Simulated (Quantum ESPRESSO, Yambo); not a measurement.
Related calculations, starting from Si3NiP4 (I-42m).

```
Si Ni P
1.0
    -2.57990    2.57990    5.17500
     2.57990   -2.57990    5.17500
     2.57990    2.57990   -5.17500
Si Ni P
3 1 4
Direct
  0.50000 0.50000 0.00000
  0.25000 0.75000 0.50000
  0.75000 0.25000 0.50000
  0.00000 0.00000 0.00000
  0.63860 0.12420 0.00000
  0.87580 0.87580 0.51440
  0.12420 0.63860 0.00000
  0.36140 0.36140 0.48560
```

The cell and positions come from the Crystallography Open Database and are kept as given unless a step says otherwise.

G0W0 on LDA (4×4×4 mesh, Godby-Needs plasmon pole) with the bands raised and the other setting held. Program: Yambo 5.3.0.

```csv
run,1000 / bands,G0W0 gap (eV)
"216 bands, screening to 74.8 eV",4.63,0.477
"92 bands, screening to 74.8 eV",10.87,0.530
"58 bands, screening to 74.8 eV",17.24,0.637
"40 bands, screening to 74.8 eV",25,0.758
```

Fit the values against 1000 / bands by a straight line and predict the withheld run, 149 bands, screening to 74.8 eV (1000 / bands = 6.711). How good is the prediction?

Least squares: the means are x = 14.44 and y = 0.601 eV; Σ(x − x̄)(y − ȳ) = 3.222 and Σ(x − x̄)² = 228.4, so the slope is 0.01411.

G0W0: 0.397 +0.01411 x eV, with an r.m.s. residual of 0.013 eV. It predicts 0.492 eV; the run gave 0.490 eV, a miss of −0.002 eV, 1 % of the range of the series. The miss is well under the scatter of the fit, which is partly luck.

With all rows in place the slope between neighbours lies between +0.006367 and +0.01678, so the series is no line and its intercept is not to be trusted; the two rows nearest to it give 0.448 eV.

Bands and cutoff are coupled, so one setting never gives the basis limit.

Limits: not at the basis limit; no spin polarisation; d states lean on the start.

Measured cost of this study's runs, whether or not they are used above (LDA, Si3NiP4, 8 atoms, cutoff 90 Ry), on shared hosts:

| program | run | k-mesh | bands | screening cutoff | frequencies | hardware | wall time |
| --- | --- | --- | --- | --- | --- | --- | --- |
| Quantum ESPRESSO's pw.x | SCF | 6×6×6 | – | – | – | 8 MPI ranks of Arm Neoverse V2 | 66 s |
| Quantum ESPRESSO's pw.x | states at fixed density | 4×4×4 | 292 | – | – | 8 MPI ranks of Arm Neoverse V2 | 2.1 min |

Each time is that of one step. Some steps read the files of earlier runs, which need not all be listed here.

[Paths, hosts, dates, memory and timing lines, banners, echoed tables and standing remarks are left out of the program output.]

[Logs are printed without paths, hosts, clocks, repeated set-up lines and the standing remarks that a program may print on its own settings, such as how far it seeks lower states.]

[Runs of the session that timed out or met a known fault of the program may be left out.]

[Hosts, paths, dates, database ids (printed as entryN), source tags and the programs' standing remarks are cut or masked in the printed files.]

[This study's Quantum ESPRESSO runs used version 7.5.]
